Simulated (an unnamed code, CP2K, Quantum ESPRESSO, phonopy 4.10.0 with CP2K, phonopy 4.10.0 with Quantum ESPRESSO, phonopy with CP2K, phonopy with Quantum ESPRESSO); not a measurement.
# SiC (Moissanite 3C): what a setting does to phonons from forces

Wanted: convergence of finite-displacement phonons of SiC (Moissanite 3C).

Method: DFT PBE, scalar-relativistic, plane waves, JTH PAW pseudopotentials (first level), in Quantum ESPRESSO 7.5.

This is a report of a sequence of runs, with most program output left out.

### 1. Starting point

Symmetry: F-43m, No. 216, cubic system. Conventional cell: a = 4.358 Å, b = 4.358 Å, c = 4.358 Å, α = 90.00°, β = 90.00°, γ = 90.00°. Nearest to Si lie 4 C at 1.89 Å. C has 4 Si at 1.89 Å nearest. Farther neighbours are not listed.

### 2. A first look

A cheap run with smearing and empty bands tells whether the crystal has a gap, which sets the smearing width and the k meshes later on.

This step: DFT PBE, scalar-relativistic, plane waves, PAW; PAW set soft_1 (unnamed code).

input.yaml

```yaml
crystal:
  lattice:
    - [0.0, 2.179, 2.179]
    - [2.179, 0.0, 2.179]
    - [2.179, 2.179, 0.0]
  atoms:
    - { symbol: Si, position: [0.0, 0.0, 0.0] }
    - { symbol: C, position: [0.25, 0.25, 0.25] }
kpoints:
  mp_grid: { grid: [8, 8, 8] }
hamiltonian:
  xc: pbe
  pseudopotentials: { kind: paw, paw: { folder: soft_1 } }
scf:
  occupations: { method: gaussian, width: 0.1 }
output:
  forces: true
  stress: true
  eigenvalues: true
```

The run is started by

```
dft run input.yaml --threads 2 --pin off --max-ram 5120MiB --backend cpu --events-out ev --progress --plain --runs-dir out
```

The job ended after 0.56 s (2 threads of Arm Neoverse V1, shared host; peak memory 0.24 GiB; 0.99 s of CPU time).

Numbers from this step:

```yaml
pressure: 3.276 GPa
gap_on_the_k_mesh: 1.359 eV
volume_per_atom: 10.35 Å³
```

A gap of 1.4 eV opens on this mesh, so the crystal is taken as an insulator; the start stands at 3.3 GPa.

### 3. The level's own cell, Quantum ESPRESSO PBE

A level has its own equilibrium cell, which is sought here; levels that aren't relaxed below take the first one's cell. Plane waves with JTH PAW potentials: the basis doesn't move with the atoms and converges with the cutoff.

This step: DFT PBE, scalar-relativistic, plane waves, JTH PAW pseudopotentials (Quantum ESPRESSO 7.5).

relax.py

```python
import os
import numpy as np
from ase.io import read, write
from ase.calculators.espresso import Espresso, EspressoProfile
from ase.constraints import FixSymmetry
from ase.optimize import BFGS
from ase.filters import FrechetCellFilter

def calculator(label):
    return Espresso(profile=EspressoProfile(command='mpirun -n 2 pw.x -nk 2', pseudo_dir=os.path.abspath('pseudo')), directory=label,
                    pseudopotentials={'Si': 'Si.upf', 'C': 'C.upf'}, kpts=(10, 10, 10),
                    input_data=dict(ecutwfc=68.0, ecutrho=340.0, occupations='smearing', smearing='gaussian', degauss=0.002, conv_thr=1e-10,
                                    mixing_beta=0.7, electron_maxstep=200, tprnfor=True, tstress=True))

atoms = read('POSCAR')
atoms.set_constraint(FixSymmetry(atoms, symprec=1e-3))
atoms.calc = calculator('relax')
opt = BFGS(FrechetCellFilter(atoms), trajectory='relax.traj')
if not opt.run(fmax=0.002, steps=80):
    raise RuntimeError('relaxation not converged')
print('cell', atoms.cell.cellpar().round(4), 'volume per atom', round(atoms.get_volume() / len(atoms), 4))
```

POSCAR

```
Si C 
 1.0000000000000000
     0.0000000000000000    2.1789999999999998    2.1789999999999998
     2.1789999999999998    0.0000000000000000    2.1789999999999998
     2.1789999999999998    2.1789999999999998    0.0000000000000000
 Si  C  
   1   1
Direct
  0.0000000000000000  0.0000000000000000 -0.0000000000000000
  0.2500000000000000  0.2500000000000000  0.2500000000000000
```

The run is started by

```
python relax.py
```

Relaxation path:

| step | energy less that of the first step (eV) | volume (Å³) |
| --- | --- | --- |
| 1 | 0.0000 | 20.69 |
| 2 | -0.0012 | 20.77 |
| 3 | -0.0023 | 20.96 |
| 4 | -0.0023 | 20.97 |

| conventional cell, symmetrised | before | after | change |
| --- | --- | --- | --- |
| a (Å) | 4.358 | 4.377 | +0.4 % |
| b (Å) | 4.358 | 4.377 | +0.4 % |
| c (Å) | 4.358 | 4.377 | +0.4 % |
| volume (Å³/atom) | 10.35 | 10.48 | +1.3 % |

The relaxed structure:

```cif
data_structure
_symmetry_space_group_name_H-M 'P 1'
_symmetry_Int_Tables_number 1
_cell_length_a 3.0951
_cell_length_b 3.0951
_cell_length_c 3.0951
_cell_angle_alpha 60.000
_cell_angle_beta 60.000
_cell_angle_gamma 60.000
_cell_volume 20.97
loop_
_atom_site_label
_atom_site_type_symbol
_atom_site_fract_x
_atom_site_fract_y
_atom_site_fract_z
_atom_site_occupancy
Si1 Si 0.00000 0.00000 0.00000 1
C2 C 0.25000 0.25000 0.25000 1
```

Worked out from the results:

| Item | Value |
| --- | --- |
| volume per atom | 10.48 Å³ |

The cutoff is raised for this step, since the stress converges more slowly than the forces and a low one would shrink the cell.

### 4. Displaced cells, Quantum ESPRESSO PBE (own cell)

At the zone centre all cells move alike, so single atoms of the unit cell are moved, by 0.02 Å along the few directions that symmetry leaves unlike. A plane-wave run of another program serves as the yardstick of the series.

forces.py

```python
import os
import numpy as np
from ase.io import read, write
from ase.calculators.espresso import Espresso, EspressoProfile
from glob import glob

def calculator(label):
    return Espresso(profile=EspressoProfile(command='mpirun -n 2 pw.x -nk 2', pseudo_dir=os.path.abspath('pseudo')), directory=label,
                    pseudopotentials={'Si': 'Si.upf', 'C': 'C.upf'}, kpts=(10, 10, 10),
                    input_data=dict(ecutwfc=50.0, ecutrho=250.0, occupations='smearing', smearing='gaussian', degauss=0.002, conv_thr=1e-10,
                                    mixing_beta=0.7, electron_maxstep=200, tprnfor=True, tstress=False))

forces = []
for name in sorted(glob('POSCAR-*')):
    atoms = read(name, format='vasp')
    atoms.calc = calculator(name.replace('POSCAR', 'disp'))
    forces.append(atoms.get_forces())
    print(name, 'energy', round(atoms.get_potential_energy(), 6), 'eV  largest force', round(float(abs(forces[-1]).max()), 5), 'eV/A', flush=True)
np.save('forces.npy', np.array(forces))
```

POSCAR

```
Si C 
 1.0000000000000000
     0.0000000000000000    2.1885921000000006    2.1885921000000006
     2.1885921000000006    0.0000000000000000    2.1885921000000010
     2.1885921000000006    2.1885921000000015    0.0000000000000000
 Si  C  
   1   1
Direct
  0.0000000000000000  0.0000000000000000  0.0000000000000000
  0.2500000000000000  0.2500000000000001  0.2500000000000000
```

displace.py

```python
import phonopy
from phonopy.interface.calculator import read_crystal_structure, write_supercells_with_displacements

cell, info = read_crystal_structure('POSCAR', interface_mode='vasp')
ph = phonopy.Phonopy(cell, supercell_matrix=[1, 1, 1], primitive_matrix='P')
ph.generate_displacements(distance=0.02)
write_supercells_with_displacements('vasp', ph.supercell, ph.supercells_with_displacements)
ph.save('phonopy_disp.yaml')
print(len(ph.supercells_with_displacements), 'displaced supercells of', len(ph.supercell), 'atoms')
```

The run is started by

```
python displace.py
python forces.py
```

The largest force component is 0.27 eV/Å. The forces are taken at 50 Ry, well under the cutoff of the relaxation, so they carry a larger basis error.

### 5. From forces to phonons, Quantum ESPRESSO PBE (own cell)

Forces over shifts give the constants, symmetry fills in the rest, and the drift of the forces is removed so that the acoustic modes vanish at Γ.

phonons.py

```python
import numpy as np
import phonopy

ph = phonopy.load('phonopy_disp.yaml', produce_fc=False, is_nac=False)
f = np.load('forces.npy')
ph.forces = f - f.mean(axis=1, keepdims=True)
ph.produce_force_constants()
ph.symmetrize_force_constants()
ph.run_qpoints([[0, 0, 0]])
print('THz', np.round(ph.qpoints.frequencies[0], 3))
ph.set_irreps([0, 0, 0], degeneracy_tolerance=0.05)
ph.show_irreps()
```

The run is started by

```
python phonons.py
```

Worked out from the results:

```yaml
highest_optical_zone_centre_mode_no_lo_to_term: 777.6 cm⁻¹
lowest_optical_zone_centre_mode: 777.6 cm⁻¹
```

No LO-TO term; unit eigenvectors of the mass-weighted matrix. Modes at Γ, with each element's share of the kinetic energy:

| mode | frequency (cm⁻¹) | symmetry | Si % | C % |
| --- | --- | --- | --- | --- |
| 1 | 0.0 | T2 | 70 | 30 |
| 2 | 0.0 | T2 | 70 | 30 |
| 3 | 0.0 | T2 | 70 | 30 |
| 4 | 777.6 | T2 | 30 | 70 |
| 5 | 777.6 | T2 | 30 | 70 |
| 6 | 777.6 | T2 | 30 | 70 |

Displacements in mode 6 (777.6 cm⁻¹), the largest set to 1:
```
Si1  0.00 -0.43  0.00
C2   0.00  1.00  0.00
```

The lowest optical mode at Γ lies at 778 cm⁻¹.

### 6. Displaced cells, k mesh 13×13×13

Forces are sums over the zone, so the k mesh is scanned at a fixed cell. Gaussian orbitals (DZVP-MOLOPT-SR-GTH) carry the states and a plane-wave grid the density; both limit the forces.

This step: DFT PBE, Gaussian and plane waves, DZVP-MOLOPT-SR-GTH basis, GTH pseudopotentials (CP2K 2026.2).

forces.py

```python
import os
import numpy as np
from ase.io import read, write
from ase.units import Rydberg
from ase.calculators.cp2k import CP2K
from glob import glob

INP = '''&FORCE_EVAL
 &DFT
  &XC
   &XC_FUNCTIONAL PBE
   &END
  &END
  &MGRID
   REL_CUTOFF 60
  &END
  &QS
   EPS_DEFAULT 1E-12
  &END
  &KPOINTS
   SCHEME MONKHORST-PACK 13 13 13
   GAMMA_CENTERED T
  &END
  &SCF
   EPS_SCF 2E-8
   SCF_GUESS ATOMIC
   ADDED_MOS 8
   &DIAGONALIZATION
   &END
   &MIXING
    METHOD BROYDEN_MIXING
    ALPHA 0.2
    NBUFFER 10
   &END
   &SMEAR
    METHOD FERMI_DIRAC
    ELECTRONIC_TEMPERATURE 300
   &END
  &END
 &END
&END'''

def calculator(label):
    return CP2K(command='mpirun -n 2 cp2k.psmp -s', label=label, xc=None, basis_set='DZVP-MOLOPT-SR-GTH', basis_set_file='BASIS_MOLOPT',
                potential_file='GTH_POTENTIALS', pseudo_potential='GTH-PBE', cutoff=800 * Rydberg, max_scf=200,
                stress_tensor=False, print_level='MEDIUM', inp=INP)

forces = []
for name in sorted(glob('POSCAR-*')):
    atoms = read(name, format='vasp')
    atoms.calc = calculator(name.replace('POSCAR', 'disp'))
    forces.append(atoms.get_forces())
    print(name, 'energy', round(atoms.get_potential_energy(), 6), 'eV  largest force', round(float(abs(forces[-1]).max()), 5), 'eV/A', flush=True)
    atoms.calc.close()
np.save('forces.npy', np.array(forces))
```

POSCAR is that of step 4.

displace.py is that of step 4.

The run is started by

```
python displace.py
python forces.py
```

The largest force component is 0.27 eV/Å.

### 7. From forces to phonons, k mesh 13×13×13

phonons.py is that of step 5.

The run is started by

```
python phonons.py
```

The highest optical mode goes from 777.6 cm⁻¹ in the first run to 780.1 cm⁻¹ in the same cell.

### 8. Side by side: Quantum ESPRESSO PBE JTH PAW 50 (own cell) and CP2K PBE DZVP-MOLOPT-SR-GTH 800, k 13x13x13

Modes are matched by rank at each shared wavevector, so modes of unlike symmetry can be paired where their order differs.

Worked out from the results:

```
root-mean-square difference : 2.51 cm⁻¹
largest difference          : 2.51 cm⁻¹
```

Mode numbers are those of the first run; the acoustic modes at Γ are left out. Frequencies side by side, by row:

| q (reciprocal lattice) | mode | Quantum ESPRESSO PBE JTH PAW 50 (own cell) (cm⁻¹) | CP2K PBE DZVP-MOLOPT-SR-GTH 800, k 13x13x13 (cm⁻¹) |
| --- | --- | --- | --- |
| 0 0 0 | 4 | 777.6 | 780.1 |
| 0 0 0 | 5 | 777.6 | 780.1 |
| 0 0 0 | 6 | 777.6 | 780.1 |

The largest difference on the solved modes is 2.5 cm⁻¹, 0.32 % of the first level's highest frequency.

### 9. Displaced cells, k mesh 3×3×3

Edit forces.py of step 6 so:

```diff
@@ -20,3 +20,3 @@
   &KPOINTS
-   SCHEME MONKHORST-PACK 13 13 13
+   SCHEME MONKHORST-PACK 3 3 3
    GAMMA_CENTERED T
```

POSCAR is that of step 6.

displace.py is that of step 6.

The run is started by

```
python displace.py
python forces.py
```

The largest force component is 0.27 eV/Å.

### 10. Force constants by phonopy, k mesh 3×3×3

phonons.py is that of step 7.

The run is started by

```
python phonons.py
```

The highest optical mode goes from 778 cm⁻¹ in the first run to 787 cm⁻¹ in the same cell.

### 11. The two compared: Quantum ESPRESSO PBE JTH PAW 50 (own cell) and CP2K PBE DZVP-MOLOPT-SR-GTH 800, k 3x3x3

Numbers from this step:

| Property | Result |
| --- | --- |
| root-mean-square difference | 9.08 cm⁻¹ |
| largest difference | 9.08 cm⁻¹ |

Optical modes, paired by symmetry label. Frequencies side by side, by row:

| q (reciprocal lattice) | mode | Quantum ESPRESSO PBE JTH PAW 50 (own cell) (cm⁻¹) | CP2K PBE DZVP-MOLOPT-SR-GTH 800, k 3x3x3 (cm⁻¹) |
| --- | --- | --- | --- |
| 0 0 0 | 4 | 777.6 | 786.7 |
| 0 0 0 | 5 | 777.6 | 786.7 |
| 0 0 0 | 6 | 777.6 | 786.7 |

The largest difference on the solved modes is 9.1 cm⁻¹, 1.2 % of the first level's highest frequency, on a mode that goes from 778 to 787 cm⁻¹.

### 12. Forces on displaced atoms, k mesh 5×5×5

Edit forces.py of step 9 so:

```diff
@@ -20,3 +20,3 @@
   &KPOINTS
-   SCHEME MONKHORST-PACK 3 3 3
+   SCHEME MONKHORST-PACK 5 5 5
    GAMMA_CENTERED T
```

POSCAR is that of step 9.

displace.py is that of step 9.

The run is started by

```
python displace.py
python forces.py
```

The largest force component is 0.27 eV/Å.

### 13. Force constants by phonopy, k mesh 5×5×5

phonons.py is that of step 10.

The run is started by

```
python phonons.py
```

The highest optical mode goes from 778 cm⁻¹ in the first run to 781 cm⁻¹ in the same cell.

### 14. Side by side: Quantum ESPRESSO PBE JTH PAW 50 (own cell) and CP2K PBE DZVP-MOLOPT-SR-GTH 800, k 5x5x5

Worked out from the results:

```yaml
root_mean_square_difference: 3.54 cm⁻¹
largest_difference: 3.54 cm⁻¹
```

Optical modes, paired by symmetry label. Frequencies side by side, by row:

| q (reciprocal lattice) | mode | Quantum ESPRESSO PBE JTH PAW 50 (own cell) (cm⁻¹) | CP2K PBE DZVP-MOLOPT-SR-GTH 800, k 5x5x5 (cm⁻¹) |
| --- | --- | --- | --- |
| 0 0 0 | 4 | 777.6 | 781.1 |
| 0 0 0 | 5 | 777.6 | 781.1 |
| 0 0 0 | 6 | 777.6 | 781.1 |

The largest difference on the solved modes is 3.5 cm⁻¹, 0.46 % of the first level's highest frequency, on a mode that goes from 778 to 781 cm⁻¹.

### 15. Forces on displaced atoms, k mesh 8×8×8

Edit forces.py of step 12 so:

```diff
@@ -20,3 +20,3 @@
   &KPOINTS
-   SCHEME MONKHORST-PACK 5 5 5
+   SCHEME MONKHORST-PACK 8 8 8
    GAMMA_CENTERED T
```

POSCAR is that of step 12.

displace.py is that of step 12.

The run is started by

```
python displace.py
python forces.py
```

The largest force component is 0.27 eV/Å.

### 16. Force constants by phonopy, k mesh 8×8×8

phonons.py is that of step 13.

The run is started by

```
python phonons.py
```

The highest optical mode goes from 777.6 cm⁻¹ in the first run to 780.2 cm⁻¹ in the same cell.

### 17. Side by side: Quantum ESPRESSO PBE JTH PAW 50 (own cell) and CP2K PBE DZVP-MOLOPT-SR-GTH 800, k 8x8x8

Modes are paired by rank here, not by symmetry.

Numbers from this step:

| Quantity | Value |
| --- | --- |
| root-mean-square difference | 2.58 cm⁻¹ |
| largest difference | 2.58 cm⁻¹ |

Mode numbers are those of the first run; the acoustic modes at Γ are left out. Frequencies side by side, by row:

| q (reciprocal lattice) | mode | Quantum ESPRESSO PBE JTH PAW 50 (own cell) (cm⁻¹) | CP2K PBE DZVP-MOLOPT-SR-GTH 800, k 8x8x8 (cm⁻¹) |
| --- | --- | --- | --- |
| 0 0 0 | 4 | 777.6 | 780.2 |
| 0 0 0 | 5 | 777.6 | 780.2 |
| 0 0 0 | 6 | 777.6 | 780.2 |

The largest difference on the solved modes is 2.6 cm⁻¹, 0.33 % of the first level's highest frequency.

### 18. Displaced cells, k mesh 10×10×10

Edit forces.py of step 15 so:

```diff
@@ -20,3 +20,3 @@
   &KPOINTS
-   SCHEME MONKHORST-PACK 8 8 8
+   SCHEME MONKHORST-PACK 10 10 10
    GAMMA_CENTERED T
```

POSCAR is that of step 15.

displace.py is that of step 15.

The run is started by

```
python displace.py
python forces.py
```

The largest force component is 0.27 eV/Å.

### 19. Force constants by phonopy, k mesh 10×10×10

phonons.py is that of step 16.

The run is started by

```
python phonons.py
```

The highest optical mode goes from 777.6 cm⁻¹ in the first run to 780.1 cm⁻¹ in the same cell.

### 20. The two compared: Quantum ESPRESSO PBE JTH PAW 50 (own cell) and CP2K PBE DZVP-MOLOPT-SR-GTH 800, k 10x10x10

Worked out from the results:

```
root-mean-square difference : 2.52 cm⁻¹
largest difference          : 2.52 cm⁻¹
```

Mode numbers are those of the first run; the acoustic modes at Γ are left out. Frequencies side by side, by row:

| q (reciprocal lattice) | mode | Quantum ESPRESSO PBE JTH PAW 50 (own cell) (cm⁻¹) | CP2K PBE DZVP-MOLOPT-SR-GTH 800, k 10x10x10 (cm⁻¹) |
| --- | --- | --- | --- |
| 0 0 0 | 4 | 777.6 | 780.1 |
| 0 0 0 | 5 | 777.6 | 780.1 |
| 0 0 0 | 6 | 777.6 | 780.1 |

The largest difference on the solved modes is 2.5 cm⁻¹, 0.32 % of the first level's highest frequency.

### 21. The ladder

Results are set side by side.

Optical modes at the zone centre, no LO-TO term. Levels:

| level | volume (Å³/atom) | highest (cm⁻¹) | median (cm⁻¹) | lowest optical (cm⁻¹) | imaginary modes |
| --- | --- | --- | --- | --- | --- |
| Quantum ESPRESSO PBE JTH PAW 50 (own cell) | 10.48 | 777.6 | 777.6 | 777.6 | 0 |
| CP2K PBE DZVP-MOLOPT-SR-GTH 800, k 13x13x13 | 10.48 | 780.1 | 780.1 | 780.1 | 0 |
| CP2K PBE DZVP-MOLOPT-SR-GTH 800, k 3x3x3 | 10.48 | 786.7 | 786.7 | 786.7 | 0 |
| CP2K PBE DZVP-MOLOPT-SR-GTH 800, k 5x5x5 | 10.48 | 781.1 | 781.1 | 781.1 | 0 |
| CP2K PBE DZVP-MOLOPT-SR-GTH 800, k 8x8x8 | 10.48 | 780.2 | 780.2 | 780.2 | 0 |
| CP2K PBE DZVP-MOLOPT-SR-GTH 800, k 10x10x10 | 10.48 | 780.1 | 780.1 | 780.1 | 0 |

The highest mode spans 777.6 to 786.7 cm⁻¹ over the rows.

### 22. Outcome

| Item | Value |
| --- | --- |
| space group after relaxation | F-43m |
| highest and lowest optical mode, Quantum ESPRESSO PBE JTH PAW 50 (own cell) | 778 and 778 cm⁻¹ |
| highest and lowest optical mode, CP2K PBE DZVP-MOLOPT-SR-GTH 800, k 13x13x13 | 780 and 780 cm⁻¹ |
| highest and lowest optical mode, CP2K PBE DZVP-MOLOPT-SR-GTH 800, k 3x3x3 | 787 and 787 cm⁻¹ |
| highest and lowest optical mode, CP2K PBE DZVP-MOLOPT-SR-GTH 800, k 5x5x5 | 781 and 781 cm⁻¹ |
| highest and lowest optical mode, CP2K PBE DZVP-MOLOPT-SR-GTH 800, k 8x8x8 | 780 and 780 cm⁻¹ |
| highest and lowest optical mode, CP2K PBE DZVP-MOLOPT-SR-GTH 800, k 10x10x10 | 780 and 780 cm⁻¹ |
| highest optical zone-centre mode (no LO-TO term) (first level) | 777.6 cm⁻¹ |

What this shows: Beside k 13x13x13, k 3x3x3, k 5x5x5, k 8x8x8 and k 10x10x10 hold all modes within the tolerance of 8 cm⁻¹, so every setting tried is enough at that level. Against the plane-wave reference k 13x13x13 misses by 0.32 % of its highest frequency (root mean square), an offset that the series doesn't resolve (program, basis, potentials). With Quantum ESPRESSO PBE the optical modes of SiC (Moissanite 3C) at the zone centre lie at 778 cm⁻¹, so it is stable at Γ. Without the LO-TO term the highest polar mode is the transverse one. No row of the table has an imaginary mode at the zone centre; other wavevectors were not solved. All members share one cell. These are harmonic frequencies at zero temperature: anharmonic shifts and linewidths and thermal expansion are left out.

[Host names and launcher messages were left out of these logs when they were recorded.]

[Logs are printed without paths, hosts, clocks, repeated set-up lines and the standing remarks that a program may print on its own settings, such as how far it seeks lower states.]

[Hosts, paths, dates, database ids (printed as entryN), source tags and the programs' standing remarks are cut or masked in the printed files.]
